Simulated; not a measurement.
## Lu_Al (−1) in a 54-atom cell of AlN (F-43m)

Wanted: the geometry of Lu_Al at charge −1 in AlN (F-43m), and the states that it brings. We take a cell of 54 host atoms with 1 Al taken out and 1 Lu put in.

Calculated with an electronic-structure code; plane-wave PAW DFT, r2SCAN; relaxation and single points of a defect supercell at fixed charge in a uniform background.

## 1. Starting point

The cell holds 54 atoms: 26 Al, 27 N and 1 Lu. Its edges and angles: a = 9.269 Å, b = 9.269 Å, c = 9.269 Å, α = 60.0°, β = 60.0°, γ = 60.0°. It derives from AlN (space group F-43m). Nearest the centre at fractional (0.333, 0.667, 0.667): Lu35 at 0.00 Å, N34 at 1.89 Å, N30 at 1.89 Å, N18 at 1.89 Å, N36 at 1.89 Å, Al23 at 3.09 Å, Al31 at 3.09 Å, Al5 at 3.09 Å. The cell carries charge −1.

As a file:

```xyz
54
Lattice="0.0000 6.5542 6.5542 6.5542 0.0000 6.5542 6.5542 6.5542 0.0000" Properties=species:S:1:pos:R:3 pbc="T T T"
Al    0.0000    0.0000    0.0000
N     1.0924    1.0924    1.0924
Al    2.1847    2.1847    0.0000
N     3.2771    3.2771    1.0924
Al    4.3695    4.3695    0.0000
N     5.4618    5.4618    1.0924
Al    2.1847    0.0000    2.1847
N     3.2771    1.0924    3.2771
Al    4.3695    2.1847    2.1847
N     5.4618    3.2771    3.2771
Al    6.5542    4.3695    2.1847
N     7.6466    5.4618    3.2771
Al    4.3695    0.0000    4.3695
N     5.4618    1.0924    5.4618
Al    6.5542    2.1847    4.3695
N     7.6466    3.2771    5.4618
Al    8.7389    4.3695    4.3695
N     9.8313    5.4618    5.4618
Al    0.0000    2.1847    2.1847
N     1.0924    3.2771    3.2771
Al    2.1847    4.3695    2.1847
N     3.2771    5.4618    3.2771
Al    4.3695    6.5542    2.1847
N     5.4618    7.6466    3.2771
Al    2.1847    2.1847    4.3695
N     3.2771    3.2771    5.4618
Al    4.3695    4.3695    4.3695
N     5.4618    5.4618    5.4618
Al    6.5542    6.5542    4.3695
N     7.6466    7.6466    5.4618
Al    4.3695    2.1847    6.5542
N     5.4618    3.2771    7.6466
Al    6.5542    4.3695    6.5542
N     7.6466    5.4618    7.6466
Lu    8.7389    6.5542    6.5542
N     9.8313    7.6466    7.6466
Al    0.0000    4.3695    4.3695
N     1.0924    5.4618    5.4618
Al    2.1847    6.5542    4.3695
N     3.2771    7.6466    5.4618
Al    4.3695    8.7389    4.3695
N     5.4618    9.8313    5.4618
Al    2.1847    4.3695    6.5542
N     3.2771    5.4618    7.6466
Al    4.3695    6.5542    6.5542
N     5.4618    7.6466    7.6466
Al    6.5542    8.7389    6.5542
N     7.6466    9.8313    7.6466
Al    4.3695    4.3695    8.7389
N     5.4618    5.4618    9.8313
Al    6.5542    6.5542    8.7389
N     7.6466    7.6466    9.8313
Al    8.7389    8.7389    8.7389
N     9.8313    9.8313    9.8313
```

Known beforehand: the electronic dielectric constant, 4.64, and the static one, 8.51, computed on the host (DFPT, PBEsol, on the r2SCAN cell), and a cell off the functional's own equilibrium shifts the ionic part.

The cell's shortest repeat is 9.3 Å.

The total moment is held at 1 μB.

## 2. Relaxation, r2SCAN

Each atom starts 0.05 Å or so off its site in a random direction: a symmetric start keeps its symmetry, and would miss off-centre moves and Jahn–Teller distortions. Forces are taken at one point at (¼, ¼, ¼). The cell holds 1 electron more than the neutral one, with a uniform background that keeps it neutral on the whole. The electron count is odd, so at least one spin is unpaired; this run locks the moment at 1 μB.

qm1_M1.relax/input.yaml

```yaml
crystal:
  lattice:
    - [0.0, 2.18472995, 2.18472995]
    - [2.18472995, 0.0, 2.18472995]
    - [2.18472995, 2.18472995, 0.0]
  atoms:
    - { symbol: Al, position: [0.0, 0.0, 0.0] }
    - { symbol: "N", position: [0.25, 0.25, 0.25] }
  supercell: [3, 3, 3]
  defects: [{ substitution: { at: 34, symbol: Lu } }]
total_charge: -1
basis:
  ecutwfc: 500
  xc_grid: 2
hamiltonian:
  xc: r2scan
  pseudopotentials: { kind: paw, paw: { folder: soft_1 } }
kpoints:
  mp_grid: { grid: [1, 1, 1], shift: [0.25, 0.25, 0.25] }
magnetization:
  spin_polarized: true
  initial_magnetization: 1
  spin_locking: { lock_magnetization: hard }
scf:
  occupations: { method: fixed }
  max_iter: 100
output:
  forces: true
  charged_corrections: { epsilon: 4.64, static_epsilon: 8.51 }
relax:
  f_tol: 0.02
  max_steps: 80
  random_displacement: { amplitude: 0.05, seed: 2319 }
checkpoint:
  write: "../qm1_M1.relax.run"
  compress: false
  write_wavefunctions: true
  write_every: 100000
```

Command:

```console
dft run input.yaml --threads 4 --pin off --max-ram 7536MiB --backend cpu --events-out ev --progress --plain --runs-dir out
```

Numbers of over 12 decimals in the logs are rounded to 6 here.

Log:

```text
[... repeated set-up lines and file paths are left out, and long positions are rounded to six places ...]
Warning: This run holds its total moment fixed (magnetization.spin_locking.lock_magnetization: hard) and mixes its density by anderson or broyden (scf.mixing.algorithm, typed or taken by auto). [...]
Engine: dft, x86_64-unknown-linux-gnu
Pseudopotentials: kind: paw
Pseudopotential: Al, paw, valence charge 3, recommended cutoff 500 eV (meta_gga), soft_1/Al.paw
Pseudopotential: N, paw, valence charge 5, recommended cutoff 500 eV (meta_gga), soft_1/N.paw
Pseudopotential: Lu, paw, valence charge 25, recommended cutoff 500 eV (meta_gga), soft_1/Lu.paw
Functional definition: r2SCAN
  parameter k0 = 0.174
  parameter k1 = 0.065
  parameter a1 = 4.9479
  exchange = r2scan_x(k0 = k0, k1 = k1, a1 = a1)
  correlation = r2scan_c
Crystal: 54 atoms, lattice volume = 563.102 Å³
Basis set: ecut = 500 eV, 14331 PW (Γ), exchange–correlation on 144×144×144 points (8 copies of the dense FFT grid, shifted against one another)
Bands: 174, of which v1, the nominal top of the filled ones, is band 120 counted from 1 (119 counted from 0)
Symmetry: 1 space group operations
k-points: 1
Non-local potential: Al, projectors of the file, l = 0: 2, l = 1: 2, l = 2: 1
Non-local potential: N, projectors of the file, l = 0: 2, l = 1: 2, l = 2: 1
Non-local potential: Lu, projectors of the file, l = 0: 3, l = 1: 2, l = 2: 2, l = 3: 3
PAW form: soft (Blöchl's): semilocal exchange-correlation on the pseudo side does not see the compensation charge
PAW frozen core: Al, regenerated for the run's functional (the file was generated under x = pbe(κ = 0.804, μ = 0.219515), c = pbe(β = 0.066725))
PAW frozen core: N, regenerated for the run's functional (the file was generated under x = pbe(κ = 0.804, μ = 0.219515), c = pbe(β = 0.066725))
PAW frozen core: Lu, regenerated for the run's functional (the file was generated under x = pbe(κ = 0.804, μ = 0.219515), c = pbe(β = 0.066725))
PAW one-centre angular grid: Al, 302 points (default); XC on 160 Gauss nodes
PAW one-centre angular grid: N, 302 points (default); XC on 160 Gauss nodes
PAW one-centre angular grid: Lu, 974 points (default); XC on 160 Gauss nodes
Initial density: superposition of atomic densities (chi_scale 0.1, normalization cell, long waves kept (reshape's long-wave potential 0.35 eV rms))
Starting moments: Σ|m| = 1 μB on 54 of 54 sites
Initial wavefunctions: pseudopotential atomic-orbital guess
Functional: x = r2scan, c = r2scan; τ floored in thin density (d = 2e-4 eV/Å³)
SCF iter   1: F=—  HF=-39290.969344 eV  |F-HF|=—  |Δ(HF+E_count)|=         —  Δρ=6.96e-2 (↑6.96e-2 ↓6.74e-2)  dr2=1.67e2  dr2_τ=3.90e0  dr2_m=2.19e-1  M=1.000 μB ∫|m|=1.013 μB  β_m=1.20  ethr=3.10e-3  ⟨swp⟩=5.0  Hψ=1123  notcnv=0  defer=100
preconditioner: auto → Resta (q_TF=auto, 2.365 Å⁻¹)  ε∞=3.4  [insulator: Δε(μ)=0.044 eV  Ē_g=15.247 eV  n_scr=136 (ndim 8)  ℏωp=23.8 eV  f_vac=0.000  ε∞_Penn≈3.4]
spin=Collinear: Resta preconditioning applied to the charge; magnetization (m = ρ↑ − ρ↓) channel mixes plain (no charge-response kernel on spin).
SCF iter   2: F=—  HF=-39258.956887 eV  |F-HF|=—  |Δ(HF+E_count)|=    3.20e1  Δρ=3.82e-2 (↑3.61e-2 ↓3.82e-2)  dr2=4.83e1  dr2_τ=2.74e-1  dr2_m=1.38e-1  M=1.000 μB ∫|m|=1.053 μB  β_m=1.20  ethr=3.10e-3  ⟨swp⟩=4.0  Hψ=626  notcnv=0  defer=103  κ⁻¹=1.0e0(r=1)
SCF iter   3: F=—  HF=-39251.655991 eV  |F-HF|=—  |Δ(HF+E_count)|=    7.30e0  Δρ=1.82e-2 (↑1.82e-2 ↓1.79e-2)  dr2=4.80e0  dr2_τ=6.19e-2  dr2_m=7.80e-2  M=1.000 μB ∫|m|=1.182 μB  β_m=1.20  ethr=3.10e-3  ⟨swp⟩=3.0  Hψ=624  notcnv=0  defer=103  κ⁻¹=7.5e-2(r=2)
SCF iter   4: F=—  HF=-39252.114505 eV  |F-HF|=—  |Δ(HF+E_count)|=   4.59e-1  Δρ=1.25e-2 (↑1.25e-2 ↓1.25e-2)  dr2=1.77e0  dr2_τ=2.60e-2  dr2_m=4.18e-3  M=1.000 μB ∫|m|=1.159 μB  β_m=1.20  ethr=2.01e-3  ⟨swp⟩=2.0  Hψ=609  notcnv=0  defer=103  κ⁻¹=7.5e-3(r=3)
SCF iter   5: F=—  HF=-39252.393440 eV  |F-HF|=—  |Δ(HF+E_count)|=   2.79e-1  Δρ=4.63e-3 (↑4.46e-3 ↓4.63e-3)  dr2=3.67e-1  dr2_τ=4.93e-3  dr2_m=4.19e-3  M=1.000 μB ∫|m|=1.146 μB  β_m=1.20  ethr=7.39e-4  ⟨swp⟩=2.5  Hψ=496  notcnv=0  defer=105  κ⁻¹=1.9e-3(r=4)
SCF iter   6: F=—  HF=-39252.452542 eV  |F-HF|=—  |Δ(HF+E_count)|=   5.91e-2  Δρ=2.84e-3 (↑2.84e-3 ↓2.52e-3)  dr2=1.87e-1  dr2_τ=1.14e-3  dr2_m=1.01e-3  M=1.000 μB ∫|m|=1.151 μB  β_m=1.20  ethr=1.54e-4  ⟨swp⟩=2.0  Hψ=611  notcnv=0  defer=104  κ⁻¹=4.4e-4(r=5)
SCF iter   7: F=—  HF=-39252.464273 eV  |F-HF|=—  |Δ(HF+E_count)|=   1.17e-2  Δρ=1.24e-3 (↑1.04e-3 ↓1.24e-3)  dr2=3.53e-2  dr2_τ=1.64e-4  dr2_m=4.61e-4  M=1.000 μB ∫|m|=1.181 μB  β_m=1.20  ethr=7.81e-5  ⟨swp⟩=3.5  Hψ=498  notcnv=0  defer=105  κ⁻¹=9.7e-5(r=6)
SCF iter   8: F=—  HF=-39252.469455 eV  |F-HF|=—  |Δ(HF+E_count)|=   5.18e-3  Δρ=5.67e-4 (↑4.80e-4 ↓5.67e-4)  dr2=8.81e-3  dr2_τ=4.93e-5  dr2_m=9.33e-5  M=1.000 μB ∫|m|=1.164 μB  β_m=1.20  ethr=1.48e-5  ⟨swp⟩=3.0  Hψ=462  notcnv=0  defer=105  κ⁻¹=5.3e-5(r=7)
SCF iter   9: F=—  HF=-39252.470896 eV  |F-HF|=—  |Δ(HF+E_count)|=   1.44e-3  Δρ=2.56e-4 (↑2.56e-4 ↓2.48e-4)  dr2=1.62e-3  dr2_τ=8.89e-6  dr2_m=3.23e-5  M=1.000 μB ∫|m|=1.158 μB  β_m=1.20  ethr=3.69e-6  ⟨swp⟩=2.0  Hψ=607  notcnv=0  defer=105  κ⁻¹=1.4e-5(r=8)
SCF iter  10: F=—  HF=-39252.471640 eV  |F-HF|=—  |Δ(HF+E_count)|=   7.44e-4  Δρ=1.53e-4 (↑1.53e-4 ↓1.47e-4)  dr2=4.39e-4  dr2_τ=3.19e-6  dr2_m=1.07e-5  M=1.000 μB ∫|m|=1.161 μB  β_m=1.20  ethr=6.79e-7  ⟨swp⟩=2.0  Hψ=492  notcnv=0  defer=105  κ⁻¹=8.3e-6(r=8)
SCF iter  11: F=—  HF=-39252.471834 eV  |F-HF|=—  |Δ(HF+E_count)|=   1.93e-4  Δρ=1.11e-4 (↑1.11e-4 ↓9.54e-5)  dr2=2.57e-4  dr2_τ=9.85e-7  dr2_m=2.93e-6  M=1.000 μB ∫|m|=1.162 μB  β_m=1.20  ethr=1.84e-7  ⟨swp⟩=2.5  Hψ=457  notcnv=0  defer=105  κ⁻¹=1.6e-5(r=8)
SCF iter  12: F=—  HF=-39252.471916 eV  |F-HF|=—  |Δ(HF+E_count)|=   8.22e-5  Δρ=6.68e-5 (↑6.57e-5 ↓6.68e-5)  dr2=9.43e-5  dr2_τ=4.32e-7  dr2_m=1.21e-6  M=1.000 μB ∫|m|=1.162 μB  β_m=1.20  ethr=1.07e-7  ⟨swp⟩=2.5  Hψ=457  notcnv=0  defer=105  κ⁻¹=9.5e-6(r=8)
SCF iter  13: F=—  HF=-39252.471938 eV  |F-HF|=—  |Δ(HF+E_count)|=   2.23e-5  Δρ=2.79e-5 (↑2.79e-5 ↓2.38e-5)  dr2=1.86e-5  dr2_τ=1.09e-7  dr2_m=6.58e-7  M=1.000 μB ∫|m|=1.162 μB  β_m=1.20  ethr=3.94e-8  ⟨swp⟩=2.5  Hψ=487  notcnv=0  defer=105  κ⁻¹=4.6e-5(r=8)
SCF iter  14: F=—  HF=-39252.471948 eV  |F-HF|=—  |Δ(HF+E_count)|=   9.31e-6  Δρ=2.05e-5 (↑2.05e-5 ↓1.56e-5)  dr2=9.64e-6  dr2_τ=3.72e-8  dr2_m=1.41e-7  M=1.000 μB ∫|m|=1.162 μB  β_m=1.20  ethr=4.18e-9  ⟨swp⟩=4.0  Hψ=842  notcnv=0  κ⁻¹=1.3e-5(r=8)
[...]
SCF iter   1: F=—  HF=-39256.473677 eV  |F-HF|=—  |Δ(HF+E_count)|=         —  Δρ=1.34e-4 (↑1.34e-4 ↓1.34e-4)  dr2=3.63e-4  dr2_τ=2.52e-4  dr2_m=6.29e-7  M=1.000 μB ∫|m|=1.091 μB  β_m=1.20  ethr=5.57e-7  ⟨swp⟩=4.0  Hψ=695  notcnv=0  defer=105
SCF iter   2: F=—  HF=-39256.473823 eV  |F-HF|=—  |Δ(HF+E_count)|=   1.46e-4  Δρ=8.11e-5 (↑8.11e-5 ↓8.10e-5)  dr2=1.23e-4  dr2_τ=5.25e-7  dr2_m=2.52e-8  M=1.000 μB ∫|m|=1.091 μB  β_m=1.20  ethr=1.52e-7  ⟨swp⟩=2.0  Hψ=601  notcnv=0  defer=100  κ⁻¹=1.0e0(r=1)
SCF iter   3: F=—  HF=-39256.473799 eV  |F-HF|=—  |Δ(HF+E_count)|=   2.33e-5  Δρ=3.55e-5 (↑3.55e-5 ↓3.55e-5)  dr2=1.92e-5  dr2_τ=1.42e-7  dr2_m=5.37e-9  M=1.000 μB ∫|m|=1.091 μB  β_m=1.20  ethr=5.15e-8  ⟨swp⟩=2.0  Hψ=488  notcnv=0  defer=99  κ⁻¹=1.3e-1(r=2)
SCF iter   4: F=—  HF=-39256.473518 eV  |F-HF|=—  |Δ(HF+E_count)|=   2.81e-4  Δρ=2.36e-5 (↑2.36e-5 ↓2.36e-5)  dr2=5.80e-6  dr2_τ=5.78e-8  dr2_m=9.01e-10  M=1.000 μB ∫|m|=1.091 μB  β_m=1.20  ethr=8.02e-9  ⟨swp⟩=2.0  Hψ=488  notcnv=0  defer=99  κ⁻¹=2.0e-3(r=3)
SCF iter   5: F=—  HF=-39256.473520 eV  |F-HF|=—  |Δ(HF+E_count)|=   1.82e-6  Δρ=8.00e-6 (↑7.95e-6 ↓8.00e-6)  dr2=6.50e-7  dr2_τ=9.47e-9  dr2_m=2.62e-9  M=1.000 μB ∫|m|=1.091 μB  β_m=1.20  ethr=2.43e-9  ⟨swp⟩=2.0  Hψ=488  notcnv=0  defer=99  κ⁻¹=2.7e-4(r=4)
SCF iter   6: F=—  HF=-39256.473520 eV  |F-HF|=—  |Δ(HF+E_count)|=  5.60e-10  Δρ=1.97e-6 (↑1.93e-6 ↓1.97e-6)  dr2=4.92e-8  dr2_τ=7.02e-10  dr2_m=1.10e-9  M=1.000 μB ∫|m|=1.091 μB  β_m=1.20  ethr=4.18e-11  ⟨swp⟩=2.0  Hψ=1082  notcnv=0  κ⁻¹=1.2e-4(r=5)
SCF iter   7: F=-39256.473520 eV  HF=-39256.473520 eV  |F-HF|=1.66e-8  |Δ(HF+E_count)|=   9.56e-9  Δρ=1.14e-6 (↑1.14e-6 ↓1.14e-6)  dr2=1.51e-8  dr2_τ=1.81e-10  dr2_m=5.27e-11  M=1.000 μB ∫|m|=1.091 μB  ethr=2.06e-11  ⟨swp⟩=3.5  Hψ=835  notcnv=0
SCF 10 converged in 7 iterations: F = -39256.473520 eV  dr2 = 1.51e-8
relax step  10: F+E_penalty+E_count = -39256.47352022 eV  Δ(F+E_penalty+E_count) = -1.249e-4 eV  max|allowed force component| = 5.842e-3 eV/Å  Δτ_max = 0.0027 Å  (7 SCF iters, accepted)
NSCF: frozen V_eff on 1 k-points
the band table was solved once a step of the walk had ended and its energy, with any forces and stress, was formed, with the checks that follow a solve (1972 applications of the Hamiltonian). They found nothing against the state; [...]
iter 1 solved again at ethr=6.34e-12 eV; its pass at ethr=3.10e-3 eV (dr2=1.52e-8 eV) is discarded
SCF iter   1: F=—  HF=-39256.473520 eV  |F-HF|=—  |Δ(HF+E_count)|=         —  Δρ=1.14e-6 (↑1.14e-6 ↓1.14e-6)  dr2=1.51e-8  dr2_τ=1.81e-10  dr2_m=5.27e-11  M=1.000 μB ∫|m|=1.091 μB  β_m=1.20  ethr=6.34e-12  ⟨swp⟩=1.0  Hψ=974  notcnv=0
SCF iter   2: F=-39256.473520 eV  HF=-39256.473520 eV  |F-HF|=1.07e-8  |Δ(HF+E_count)|=   9.81e-9  Δρ=9.36e-7 (↑9.35e-7 ↓9.36e-7)  dr2=9.95e-9  dr2_τ=1.05e-10  dr2_m=2.27e-12  M=1.000 μB ∫|m|=1.091 μB  ethr=6.33e-12  ⟨swp⟩=3.0  Hψ=778  notcnv=0
SCF 11 converged in 2 iterations: F = -39256.473520 eV  dr2 = 9.95e-9
NSCF: frozen V_eff on 1 k-points
the band table was solved once a step of the walk had ended and its energy, with any forces and stress, was formed, with the checks that follow a solve (1348 applications of the Hamiltonian). They found nothing against the state; [...]
SCF converged after 2 iterations
Stability not checked: this state was not tested for a lower state beside it, because the mixer in use, unlike msr1, does not test its closes by its own steps (another_mixer; see scf.mixing.algorithm and scf.lower_state_search)
Magnetization: 1.0000 μB (120.0000 up, 119.0000 down)
Absolute magnetization: 1.0943 μB (∫|ρ↑−ρ↓|, with the PAW one-centre terms)
Spin contamination: 0.0040 ħ² per cell (⟨S²⟩ above its minimum at these occupations)
Per-site moments (μB) at R_I (Å): [(0.000207207, 0.779558), (0.00454574, 0.782080), (0.000397812, 0.780088), [... 51 left out ...]
Free energy (F): -39256.473520 eV
Harris-Foulkes:  -39256.473520 eV  (|F-HF|=1.07e-8)
Internal energy: -39256.473520 eV  (E = F + TS)
E sigma→0 (E₀):  -39256.473520 eV
Fermi energy:    11.234064 (↑ 11.234064, ↓ 7.525666) eV
--- Per-component energies (eV) ---
  E_band       = 332.849450
  E_kinetic    = 4703.354437
  E_local      = -15188.315308  (includes V_loc(G=0)·N_el)
  E_nonlocal   = 1844.005569
  E_hartree    = 6315.439129
  E_xc         = -2788.169901
  E_vxc        = -3462.091481  (∫ρ·V_xc dr)
  E_paw        = -23291.789830  (= ΣΔE_a)
  E_vpaw       = -380.622267  (= ΣTr[D̂ρ^β])
  E_aug_tail   = -0.000185  (compensation charges beyond the density's cutoff)
  E_vtau       = 185.640730  (kinetic-family band-sum trace: ∫τ·v_τ [+ j·A + Jᵃ·Aᵃ] dr)
  E_ewald      = -10849.309476
  E_core_change = -1.687955  (= ΣΔE_core)
  E_smearing   = -0.000000  (= −TS)
  E_closure    = -0.000000  (closes the sum)
  E_deformation_potential = -17.803297  (in the stress; not in F)
  Σ components = -39256.473520   (vs F -39256.473520, Δ=0.00e0)
--- Forces (eV/Å), atoms counted from 1 ---
  atom   1  Al     0.00057156    -0.00042733     0.00068223
  atom   2  N      0.00074658    -0.00025127    -0.00015613
  [... 2 atoms left out ...]
  atom   5  Al    -0.00116159     0.00003152     0.00086833
  [... 7 atoms left out ...]
  atom  13  Al    -0.00074522     0.00126692     0.00153767
  [... 4 atoms left out ...]
  atom  18  N      0.00116083     0.00354910     0.00271570
  [... 4 atoms left out ...]
  atom  23  Al    -0.00111516     0.00039089    -0.00017036
  [... 6 atoms left out ...]
  atom  30  N     -0.00025900     0.00092467     0.00262239
  atom  31  Al    -0.00134762    -0.00104294    -0.00006210
  [... 2 atoms left out ...]
  atom  34  N     -0.00037970     0.00318818     0.00084972
  atom  35  Lu    -0.00034171    -0.00581789    -0.00320599
  atom  36  N     -0.00000197     0.00060527    -0.00023598
  [... 16 atoms left out ...]
  atom  53  Al     0.00035466    -0.00081542    -0.00028504
  [... 1 atom left out ...]
  max |Σ_I F_I| component: 2.96e-3 eV/Å
--- Charged-cell corrections in eV (Makov–Payne, q = -1.000 e, ε = 8.510) ---
  F (periodic)     = -39256.473520  (uncorrected; the corrections below are reported, never added to it)
  E_corr1          = +0.295917  (monopole, q²α_M/2εL)
  F Makov-Payne    = -39256.177604  (F + E_corr1; no measured alignment; for a localised charge, not one spread in a band: unchecked)
  no potential alignment in this run, which stands beside a crystal: run the host's input off dft write-host-input, and read the two finished runs by dft place-levels (neither reads a slab, a wire or a sheet, whose cell leaves a vacuum)
--- Band table (eV) ---
  k-point 0 ↑: bands = ["-46.6413", "-17.1109", "-17.1058", "-16.9726", [... 166 left out ...] "18.7351", "18.7752", "18.9854", "19.1804"]
  k-point 0 ↓: bands = ["-46.5975", "-17.0797", "-17.0760", "-16.8644", [... 166 left out ...] "18.7592", "18.7974", "19.0216", "19.2981"]
--- Relaxed structure (10 steps of the walk, 10 accepted, 0 SCFs on fresh bases) ---
  F+E_penalty+E_count = -39256.47352022 eV   max|allowed force component| = 5.842e-3 eV/Å
  atoms:
    - { symbol: Al, position: [-8.053708578873136e-5, 1.703614775468446e-5, -0.000926] }
    - { symbol: N, position: [0.083566, 0.083863, 0.082895] }
    [... 2 atoms left out ...]
    - { symbol: Al, position: [-0.007403, 0.004537, 0.667794] }
    [... 7 atoms left out ...]
    - { symbol: Al, position: [-0.007416, 0.668752, 0.003589] }
    [... 4 atoms left out ...]
    - { symbol: N, position: [0.053524, 0.760407, 0.759451] }
    [... 4 atoms left out ...]
    - { symbol: Al, position: [0.333709, 0.003487, 0.667333] }
    [... 6 atoms left out ...]
    - { symbol: N, position: [0.421677, 0.388372, 0.762220] }
    - { symbol: Al, position: [0.333705, 0.668288, 0.002547] }
    [... 2 atoms left out ...]
    - { symbol: N, position: [0.421653, 0.763164, 0.387462] }
    - { symbol: Lu, position: [0.337562, 0.665325, 0.664428] }
    - { symbol: N, position: [0.421040, 0.762423, 0.761477] }
    [... 16 atoms left out ...]
    - { symbol: Al, position: [0.664994, 0.663225, 0.662266] }
    [... 1 atom left out ...]
```

It took 1.9 min on 4 threads of Intel Xeon Platinum 8488C (Sapphire Rapids), shared host; peak memory 2 GiB; 7.3 min of CPU time.

Relaxation path:

```
step  energy less that of the first step (eV)  largest force component (eV/Å)
   1                                   0.0000                          4.8263
   2                                  -3.1490                          1.2407
   3                                  -3.7745                          0.3171
   4                                  -3.7766                          1.2256
   5                                  -3.9045                          0.5506
   6                                  -3.9812                          0.3398
   7                                  -3.9998                          0.0836
   8                                  -4.0014                          0.0165
   9                                  -4.0014                          0.0165
  10                                  -4.0016                          0.0058
```

The atoms that moved most (Å, from the sites as typed, ahead of the random displacement, the mean shift of all atoms taken out):

| atom | dx | dy | dz | length |
| --- | --- | --- | --- | --- |
| N18 | 0.129 | -0.130 | -0.130 | 0.224 |
| N30 | -0.107 | 0.116 | -0.155 | 0.222 |
| N34 | -0.107 | -0.155 | 0.116 | 0.221 |
| N36 | 0.155 | 0.107 | 0.107 | 0.217 |
| Al53 | -0.053 | -0.036 | -0.036 | 0.074 |
| Al51 | 0.033 | 0.050 | -0.033 | 0.068 |
| Al47 | 0.033 | -0.033 | 0.050 | 0.068 |
| N52 | -0.009 | 0.007 | 0.065 | 0.066 |

The largest force component ends at 0.0058 eV/Å, within the tolerance of 0.02 eV/Å. The energy fell by 4.00 eV, counted from the randomly displaced start.

Neighbours of Lu35 at the end:

```csv
atom,distance (Å)
N30,2.097
N34,2.097
N36,2.102
N18,2.150
Al47,3.014
Al51,3.014
Al53,3.015
Al29,3.122
Al33,3.122
Al25,3.129
Al21,3.130
Al31,3.130
Al23,3.130
Al17,3.169
Al13,3.171
Al5,3.171
```

(Part 1 of 2 ends here.)

[Logs are printed without paths, hosts, clocks, repeated set-up lines and the standing remarks that a program may print on its own settings, such as how far it seeks lower states.]

[Hosts, paths, dates, database ids (printed as entryN), source tags and the programs' standing remarks are cut or masked in the printed files.]

[A defect's name tells the site on which it was built; relaxed atoms can leave that site.]

[For some hosts the program warned that the k-mesh of the response run may be too coarse for force constants and the static dielectric constant; such warnings are not shown here.]
